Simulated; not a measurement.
# The substitutional impurity Al_Ga in GaN (F-43m) at charge −1, part 2 of 2

One charge state (−1) of a substitutional impurity in GaN (F-43m), run in a cell of 54 host atoms with 1 Ga taken out and 1 Al put in.

Plane-wave PAW DFT, r2SCAN; relaxation and single points of a defect supercell at fixed charge in a uniform background.

So far: The starting structure; Relaxation, r2SCAN.

## 2. Relaxation, r2SCAN (continued)

Level of this step: plane-wave PAW DFT, r2SCAN; relaxation of all atoms of a defect supercell at fixed charge in a uniform background; PAW set soft_1.

Step by step:

| step | energy less that of the first step (eV) | largest force component (eV/Å) |
| --- | --- | --- |
| 1 | 0.0000 | 1.5906 |
| 2 | -0.9824 | 0.9192 |
| 3 | -1.3324 | 0.0187 |
| 4 | -1.3324 | 0.0188 |

The atoms that moved most (Å, from the sites as typed, ahead of the random displacement, the mean shift of all atoms taken out):

| atom | dx | dy | dz | length |
| --- | --- | --- | --- | --- |
| N34 | 0.030 | 0.030 | -0.030 | 0.052 |
| N30 | 0.030 | -0.029 | 0.029 | 0.051 |
| N36 | -0.028 | -0.030 | -0.029 | 0.051 |
| N18 | -0.030 | 0.029 | 0.029 | 0.051 |
| Ga53 | 0.002 | -0.006 | -0.006 | 0.009 |
| Ga51 | 0.006 | -0.001 | -0.006 | 0.008 |
| Ga31 | -0.006 | -0.006 | 0.001 | 0.008 |
| Ga29 | 0.005 | 0.001 | 0.006 | 0.008 |

The largest force component ends at 0.0188 eV/Å, within the tolerance of 0.02 eV/Å. The energy fell by 1.33 eV, counted from the randomly displaced start.

Neighbours of Al35 at the end:

| atom | distance (Å) |
| --- | --- |
| N34 | 1.896 |
| N18 | 1.897 |
| N30 | 1.897 |
| N36 | 1.897 |
| Ga29 | 3.173 |
| Ga13 | 3.173 |
| Ga5 | 3.173 |
| Ga53 | 3.173 |
| Ga51 | 3.173 |
| Ga31 | 3.173 |
| Ga21 | 3.173 |
| Ga33 | 3.173 |
| Ga17 | 3.173 |
| Ga47 | 3.174 |
| Ga23 | 3.174 |
| Ga25 | 3.174 |

## 3. Single point

This run also reports how far each state near the gap is spread, and the spin density at the nuclei.

Input file qm1_M1.point/input.yaml:

```yaml
crystal:
  checkpoint: "../qm1_M1.relax.run"
  host: checkpoint
total_charge: -1
basis:
  ecutwfc: 500
  xc_grid: 2
hamiltonian:
  xc: r2scan
  pseudopotentials: { kind: paw, paw: { folder: soft_1 } }
kpoints:
  mp_grid: { grid: [2, 2, 2], shift: [0.5, 0.5, 0.5] }
magnetization:
  spin_polarized: true
  initial_magnetization: 1
  spin_locking: { lock_magnetization: hard }
scf:
  occupations: { method: fixed }
  max_iter: 80
output:
  forces: true
  eigenvalues: true
  charged_corrections:
    epsilon: 6.0
    static_epsilon: 10.56
    defect_position: [0.333333, 0.666667, 0.666667]
  eigenstates: { localisation: true }
  populations: true
  efg: {}
  band_densities: [{ bands: [v1, v1] }, { bands: [c1, c1] }]
  write_density: true
  write_potential: true
  volumetric_format: npy
checkpoint:
  read: "../qm1_M1.relax.run"
  write: "../qm1_M1.point.run"
  compress: false
  write_wavefunctions: false
  write_every: 100000
```

The run is started by

```
$ dft run input.yaml --threads 4 --pin off --max-ram 7536MiB --backend cpu --events-out ev --progress --plain --runs-dir out
```

Numbers of over 12 decimals in the logs are rounded to 6 here.

The program printed:

```text
[...]
crystal.checkpoint: the structure is that of <dir>, a `relax` run, at its step 4: its result, under r2scan at a charge of -1 e; 54 atoms read, 0 with a starting moment; crystal.structure_sha256 for this input is
[...]
Crystal: 54 atoms, lattice volume = 614.353 Å³
Basis set: ecut = 500 eV, 15593 PW (Γ), exchange–correlation on 144×144×144 points (8 copies of the dense FFT grid, shifted against one another)
Bands: 293, of which v1, the nominal top of the filled ones, is band 239 counted from 1 (238 counted from 0)
Symmetry: 1 space group operations
[...]
k-points: 4 of 8 (time reversal used)
[...]
Stability of the state it starts from, as read at its close in the collinear treatment: not read, because the mixer in use, unlike msr1, does not test its closes by its own steps (another_mixer); its run was given moments
Starting moments: Σ|m| = 1 μB on 54 of 54 sites; this step starts from the density that it was given
[...]
SCF iter   1: F=—  HF=-109501.277729 eV  |F-HF|=—  |Δ(HF+E_count)|=         —  Δρ=5.09e-7 (↑5.09e-7 ↓4.96e-7)  dr2=3.42e-9  dr2_τ=1.48e-11  dr2_m=2.01e-12  M=1.000 μB ∫|m|=1.086 μB  β_m=1.20  ethr=6.77e-12  ⟨swp⟩=3.0  Hψ=5758  notcnv=0
[...]
SCF iter   2: F=-109501.277729 eV  HF=-109501.277729 eV  |F-HF|=8.51e-9  |Δ(HF+E_count)|=   8.54e-9  Δρ=4.11e-7 (↑4.07e-7 ↓4.11e-7)  dr2=2.24e-9  dr2_τ=7.29e-12  dr2_m=1.13e-13  M=1.000 μB ∫|m|=1.086 μB  ethr=1.00e-12  ⟨swp⟩=5.0  Hψ=9996  notcnv=0
SCF 1 converged in 2 iterations: F = -109501.277729 eV  dr2 = 2.24e-9
[...]
this state was not tested for a lower state beside it, because the mixer in use, unlike msr1, does not test its closes by its own steps (another_mixer; see scf.mixing.algorithm and scf.lower_state_search)
SCF converged after 2 iterations
Magnetization: 1.0000 μB (239.0000 up, 238.0000 down)
Absolute magnetization: 1.0391 μB (∫|ρ↑−ρ↓|, with the PAW one-centre terms)
[...]
Per-site moments (μB) at R_I (Å): [(0.00263819, 0.803133), (0.019759, 0.803339), (0.00259414, 0.803269), [... 51 left out ...]
Free energy (F): -109501.277729 eV
[...]
Internal energy: -109501.277729 eV  (E = F + TS)
E sigma→0 (E₀):  -109501.277729 eV
Fermi energy:    12.678160 (↑ 13.152074, ↓ 9.268119) eV
[...]
--- Forces (eV/Å), atoms counted from 1 ---
  atom   1  Ga    -0.00232025     0.00728512    -0.00359161
  atom   2  N      0.00797126    -0.00749198     0.00384078
  [... 15 atoms left out ...]
  atom  18  N     -0.00477203     0.00716469     0.01497801
  [... 6 atoms left out ...]
  atom  25  Ga     0.00897631     0.00847741     0.01178054
  [... 3 atoms left out ...]
  atom  29  Ga     0.00445186    -0.00103290    -0.00466373
  atom  30  N     -0.00370186    -0.01183565     0.01650602
  atom  31  Ga    -0.00163042     0.00119566    -0.00408092
  [... 2 atoms left out ...]
  atom  34  N      0.00509423     0.00784468    -0.00306478
  atom  35  Al     0.00289461     0.00113940    -0.00486061
  atom  36  N     -0.01880830    -0.00973331    -0.01231444
  [... 10 atoms left out ...]
  atom  47  Ga     0.00784805     0.00120657    -0.00309957
  [... 5 atoms left out ...]
  atom  53  Ga    -0.00856603    -0.00216435     0.00019886
  [... 1 atom left out ...]
  max |Σ_I F_I| component: 3.71e-3 eV/Å
--- PAW observables at the nuclei: V_zz in 10²¹ V/m², potentials from the cell's mean, atoms counted from 1 ---
  [... 34 lines on atoms farther from the defect left out ...]
  atom  18  N  V_zz =    -1.753694   η = 0.0747   by run symmetry: allowed
            electrostatic potential = -518.011991 V   contact ρ = 1412.425101 e/Å³   contact ρ_s (e/Å³): all electrons +0.551068, valence +0.547417
  [... 12 lines on atoms farther from the defect left out ...]
  atom  25  Ga V_zz =    +0.438425   η = 0.4036   by run symmetry: allowed
[...]
atom  29  Ga V_zz =    +0.446795   η = 0.6565   by run symmetry: allowed
[...]
atom  30  N  V_zz =    -1.746727   η = 0.0741   by run symmetry: allowed
[...]
atom  31  Ga V_zz =    +0.421296   η = 0.8054   by run symmetry: allowed
[...]
atom  34  N  V_zz =    -1.752184   η = 0.0751   by run symmetry: allowed
[...]
atom  35  Al V_zz =    +0.020197   η = 0.6633   by run symmetry: allowed
[...]
atom  36  N  V_zz =    -1.627629   η = 0.0022   by run symmetry: allowed
[...]
atom  47  Ga V_zz =    +0.434961   η = 0.4683   by run symmetry: allowed
[...]
atom  53  Ga V_zz =    +0.409260   η = 0.6490   by run symmetry: allowed
[...]
--- Charged-cell corrections in eV (Makov–Payne, q = -1.000 e, ε = 6.000 of the electrons, 10.560 with the ions) ---
[...]
E_corr1          = +0.407697  (monopole, q²α_M/2εL)
  F Makov-Payne    = n/a  (the rows are of the electrons' constant alone; dft place-levels tells what screens the charge)
[...]
--- Band table (eV; the first three rows and the last of 8) ---
[...]
[... further k-points left out ...]
--- Löwdin populations: 54 sites ---
  site symbol       q [e]    m [muB]
     0     Ga     12.1891     0.0132
     1      N      5.8178     0.0228
  [... 15 atoms left out ...]
    17      N      5.8758     0.0204
  [... 6 atoms left out ...]
    24     Ga     12.1922     0.0139
  [... 3 atoms left out ...]
    28     Ga     12.1923     0.0139
    29      N      5.8757     0.0204
    30     Ga     12.1922     0.0139
  [... 2 atoms left out ...]
    33      N      5.8758     0.0204
    34     Al      1.8827     0.0065
    35      N      5.8759     0.0200
  [... 10 atoms left out ...]
    46     Ga     12.1923     0.0139
  [... 5 atoms left out ...]
    52     Ga     12.1925     0.0140
  [... 1 atom left out ...]
  spilling = 0.001782 (of n_electrons = 477.000000)
--- Band densities, each state counted as filled ---
  window                                       electrons  max residual (eV)  cut levels
  bands: [v1, v1]                    1.000000 + 1.000000             1.2e-5           0
  bands: [c1, c1]                    1.000000 + 1.000000             2.3e-5           2
```

It took 2.4 min on 4 threads of Arm Neoverse V1, shared host; peak memory 4.7 GiB.

States next to the filling edge at the first k-point, on the run's own zero (eigenstates.tsv). The participation number counts the atoms that a state is spread over, of 54; bands count from 0.

| spin | band | energy (eV) | occupation | participation | largest share on | share |
| --- | --- | --- | --- | --- | --- | --- |
| down | 232 | 8.558 | 1.00 | 31.2 | N10 | 0.07 |
| down | 233 | 8.589 | 1.00 | 32.3 | N14 | 0.05 |
| down | 234 | 8.813 | 1.00 | 36.4 | N4 | 0.04 |
| down | 235 | 8.815 | 1.00 | 36.4 | N50 | 0.04 |
| down | 236 | 9.267 | 1.00 | 35.0 | N44 | 0.04 |
| down | 237 | 9.268 | 1.00 | 35.0 | N2 | 0.04 |
| down | 238 | 12.204 | 0.00 | 53.3 | N40 | 0.02 |
| down | 239 | 13.943 | 0.00 | 50.7 | Ga51 | 0.03 |
| down | 240 | 13.944 | 0.00 | 50.7 | Ga13 | 0.03 |
| down | 241 | 13.953 | 0.00 | 52.2 | Ga9 | 0.03 |
| down | 242 | 13.982 | 0.00 | 52.5 | Ga37 | 0.03 |
| up | 233 | 8.550 | 1.00 | 32.2 | N14 | 0.05 |
| up | 234 | 8.773 | 1.00 | 36.4 | N4 | 0.04 |
| up | 235 | 8.774 | 1.00 | 36.3 | N50 | 0.04 |
| up | 236 | 9.225 | 1.00 | 35.0 | N44 | 0.04 |
| up | 237 | 9.226 | 1.00 | 35.0 | N2 | 0.04 |
| up | 238 | 12.130 | 1.00 | 53.2 | N10 | 0.02 |
| up | 239 | 13.882 | 0.00 | 50.7 | Ga51 | 0.03 |
| up | 240 | 13.883 | 0.00 | 50.7 | Ga13 | 0.03 |
| up | 241 | 13.892 | 0.00 | 52.5 | Ga9 | 0.02 |
| up | 242 | 13.921 | 0.00 | 52.4 | Ga37 | 0.03 |
| up | 243 | 14.485 | 0.00 | 48.1 | N36 | 0.04 |

Valence electrons by atom (Löwdin), nearest atoms first, with the excess over far atoms of the same element, which can also hold differences between inequivalent host sites (the log counts sites from 0):

| atom | distance from the centre (Å) | electrons | excess |
| --- | --- | --- | --- |
| Al35 | 0.01 | 1.883 | - |
| N30 | 1.89 | 5.876 | 0.058 |
| N36 | 1.90 | 5.876 | 0.059 |
| N34 | 1.90 | 5.876 | 0.059 |
| N18 | 1.90 | 5.876 | 0.059 |
| Ga47 | 3.17 | 12.192 | 0.003 |
| Ga25 | 3.17 | 12.192 | 0.002 |
| Ga53 | 3.17 | 12.192 | 0.003 |

The atoms' spheres hold 0.60 of the 1 μB, none over 0.03 μB.

Contact couplings A = (2/3) μ0 ge μB gN μN ρs / (2S h), for each element's most abundant magnetic isotope:

| atom | isotope | distance from the centre (Å) | contact spin density (e/Å³) | A (MHz) |
| --- | --- | --- | --- | --- |
| Ga37 | 69Ga | 5.50 | 0.974 | 155.3 |
| Ga41 | 69Ga | 5.50 | 0.932 | 148.6 |
| Ga19 | 69Ga | 5.50 | 0.932 | 148.5 |
| Ga49 | 69Ga | 5.51 | 0.929 | 148.1 |
| Ga39 | 69Ga | 4.50 | 0.912 | 145.5 |
| Ga43 | 69Ga | 4.49 | 0.910 | 145.0 |
| Ga1 | 69Ga | 4.50 | 0.908 | 144.8 |
| Ga47 | 69Ga | 3.17 | 0.906 | 144.4 |
| Ga21 | 69Ga | 3.18 | 0.905 | 144.2 |
| Ga5 | 69Ga | 3.18 | 0.903 | 144.0 |

Spin density in the ac plane at fractional y = 0.667, through the centre, with atoms of Ga and Al within 0.45 Å of it.

Values in units of 1e-3 e/Å³, 13 rows by 16 columns, each cell a mean:
```
-1.9  1.9  1.4  1.0  1.7 -1.6  1.1  2.1  1.3  1.9  0.1 -0.5  2.5  1.5  1.5  1.4
 0.0  0.4  0.9  1.4  1.3  0.5  0.3  0.5  1.4  1.8  0.8  0.2  0.6  1.3  1.8  1.1
 0.0  2.6  1.9  0.6  1.1  0.5  1.7  2.6  0.2  1.9  1.3  0.7  4.1  0.9  1.4  1.8
-0.3  0.5  1.3  0.4  0.4  0.4  0.3  1.4  0.3  0.8 -0.8  0.5  1.2  1.0  0.5  0.2
-4.5  1.8  1.0  0.6  0.5  0.3  0.5  0.8  0.7  1.3 -3.3 -1.4  2.1  1.0  1.3  0.0
 0.5  0.7  1.3  1.4  1.0  0.4  0.3  0.8  1.3  1.5  1.0  0.4  1.3  1.9  2.1  1.7
 0.1  2.3  1.0  0.8  1.7  0.4  1.5  1.7  0.7  1.7  0.6  0.7  2.3  0.5  1.8  1.6
 0.7  1.5  2.5  0.1  1.6  0.9  0.5  2.5  0.4  1.2  1.3  0.4  2.5  1.3  0.7  1.9
-5.2  1.3  0.5  0.4  0.8 -6.8  0.7  0.5  0.0  0.9 -5.4 -1.4  1.2  0.3  0.8 -1.8
 0.3  1.7  2.1  1.9  2.2  0.9  1.1  2.0  1.6  1.8  1.4  0.7  2.4  2.1  1.9  1.9
 0.0  0.9  0.5  1.6  1.9  0.3  0.8  0.7  1.1  2.0  0.7  0.3  1.1  0.9  2.1  1.4
 0.5  2.6  2.7  0.4  2.5  1.2  1.4  4.2  0.5  1.8  1.9  0.5  4.1  1.5  1.2  2.6
-2.9  0.6  0.5  0.1  0.4 -4.5  0.7  0.5  0.2  0.9 -4.4 -0.4  0.5  0.3  0.5 -1.5
```
Columns run along a (9.5 Å), rows up along c (9.5 Å). Atoms in or near the plane, at fractional coordinates: Ga at (0.00, 0.00), Ga at (0.00, 0.33), Ga at (0.00, 0.67), Ga at (0.33, 0.00), Ga at (0.33, 0.33), Al at (0.33, 0.67), Ga at (0.67, 0.00), Ga at (0.67, 0.33), Ga at (0.66, 0.67).

Electrostatic potential energy in the ac plane at fractional y = 0.667, through the centre, with atoms of Ga and Al within 0.45 Å of it. With pseudopotentials it is smooth inside the atoms' cores, unlike the true potential.

Ten even steps from '0' (-3 eV) to '9' (50 eV), each cell a mean:
```
982122116982122116982122116
231022210231022210231022210
100122222100122222100122222
222222222222222222222222222
220022212220022111220022111
011001000010011001011011001
511111001001121047411221047
961122004610222149951222149
982122101420122116972122115
231022210000022210231022210
100122222100122222100122222
222222222221222222222222222
220022111220022111220022111
011011001011011001011011001
411221047511221047511221047
951122149961122149951222149
982122115982122116972122116
231022210231022210231022210
100122222100122222101122222
222222222222222222222222222
220022212220022111220022212
011011000011011001011011000
411221047411221047411221037
961122149951122149951122149
```
Columns run along a (9.5 Å; values clipped at the 3rd and 97th percentile), rows up along c (9.5 Å). Atoms in or near the plane, at fractional coordinates: Ga at (0.00, 0.00), Ga at (0.00, 0.33), Ga at (0.00, 0.67), Ga at (0.33, 0.00), Ga at (0.33, 0.33), Al at (0.33, 0.67), Ga at (0.67, 0.00), Ga at (0.67, 0.33), Ga at (0.66, 0.67).

Valence density in the ac plane at fractional y = 0.667, through the centre, with atoms of Ga and Al within 0.45 Å of it. It is the smooth field of the valence electrons, not physical close to the nuclei.

Values in e/Å³, 13 rows by 16 columns, each cell a mean:
```
12  1  0  0  1 11  4  0  0  0  7  8  1  0  0  2
 0  1  0  0  0  0  1  0  0  0  0  1  0  0  0  0
 0  1  1  0  0  0  1  1  0  0  0  1  1  1  0  0
 5  1  1  1  0  0  0  1  1  1 10  2  1  1  1  7
21  1  0  0  0  0  0  0  0  1 17 12  0  0  0  7
 1  1  0  0  0  0  0  0  0  0  0  1  0  0  0  0
 0  1  1  0  0  0  1  1  0  0  0  1  1  0  0  0
 1  1  1  1  2  2  1  1  1  1  3  1  1  1  1  3
22  1  0  0  4 27  4  0  0  1 23 11  0  0  0 12
 4  1  0  0  0  3  2  0  0  0  2  3  0  0  0  1
 0  1  0  0  0  0  1  0  0  0  0  1  1  0  0  0
 1  1  1  0  1  1  1  1  1  0  1  1  1  1  0  1
15  1  1  0  5 21  2  1  0  1 20  6  1  0  1 12
```
Columns run along a (9.5 Å), rows up along c (9.5 Å). Atoms in or near the plane, at fractional coordinates: Ga at (0.00, 0.00), Ga at (0.00, 0.33), Ga at (0.00, 0.67), Ga at (0.33, 0.00), Ga at (0.33, 0.33), Al at (0.33, 0.67), Ga at (0.67, 0.00), Ga at (0.67, 0.33), Ga at (0.66, 0.67).

From the caveats of place-levels on the r2SCAN run of this state at a 2×2×2 shifted mesh, each cut to its opening words:

- charge −1 (1 μB): it parts from the run at its places by a charge that spreads by about 3.4 Å along one vector (1.3 Å or more is wide), by its potential at epsilon 6, taken for [...]
- charge −1 (1 μB): a band-filling correction moves a carrier to the host's band edge, which changes its energy by -1.517 eV
- charge −1 (1 μB): its alignment with the host at atomic sites is doubtful: the mean over the far sites moves by -0.0556 eV from their farther parts to their nearer, more than [...]
- charge −1 (1 μB): flagged: stability check not made

## 4. Summary of results

* charge: −1
* total moment: 1.00 μB, locked in the input
* energy gained in the first finished relaxation of this state as set up: 1.33 eV, from the randomly displaced start
* largest displacement from the ideal sites: 0.05 Å
* neighbours of Al35: N 1.90, N 1.90, N 1.90, N 1.90, Ga 3.17, Ga 3.17, Ga 3.17, Ga 3.17, Ga 3.17, Ga 3.17, Ga 3.17, Ga 3.17, Ga 3.17, Ga 3.17 Å
* move of Al35 off its site: 0.00 Å
* states at the filling edge: highest filled above lowest empty

In words: At charge −1 the cell relaxes by 1.33 eV from its start (a figure that depends in part on that start) in its first finished relaxation; after the last one (r2SCAN) atoms stand up to 0.05 Å from the ideal sites. place-levels (r2SCAN) holds charge −1 at 1 μB, and puts (0/−1) at 2.19 eV (with band filling) above the valence top, with a gap of 2.17 eV. The energy fell by 1.332 eV from the randomly displaced start; against the sites as typed, N34 ends farthest off, by 0.05 Å, once the mean shift is taken out. Against a neutral run at the same places, place-levels reads the difference in charge as wide (3.42 Å where it is widest against the cell, wide from 1.35 Å); the carrier so read can be that of either run. Under r2SCAN at a 2×2×2 shifted mesh, the highest filled level lies above the lowest empty one, over k-points or spin channels, which fixed occupations don't describe. Under r2SCAN at a 2×2×2 shifted mesh, the place-levels run that reads this state adds a band-filling term of -1.52 eV, which it does where it finds carriers beyond a band edge of the host. Under r2SCAN the spin or a carrier reads as spread out; as far as it is, those hyperfine couplings shrink as the cell grows and aren't those of a centre alone. Limits: r2SCAN makes the gap too small and tends to spread out bound carriers.

[Logs are printed without paths, hosts, clocks, repeated set-up lines and the standing remarks that a program may print on its own settings, such as how far it seeks lower states.]

[Hosts, paths, dates, database ids (printed as entryN), source tags and the programs' standing remarks are cut or masked in the printed files.]

[A defect's name tells the site on which it was built; relaxed atoms can leave that site.]

[For some hosts the program warned that the k-mesh of the response run may be too coarse for force constants and the static dielectric constant; such warnings are not shown here.]
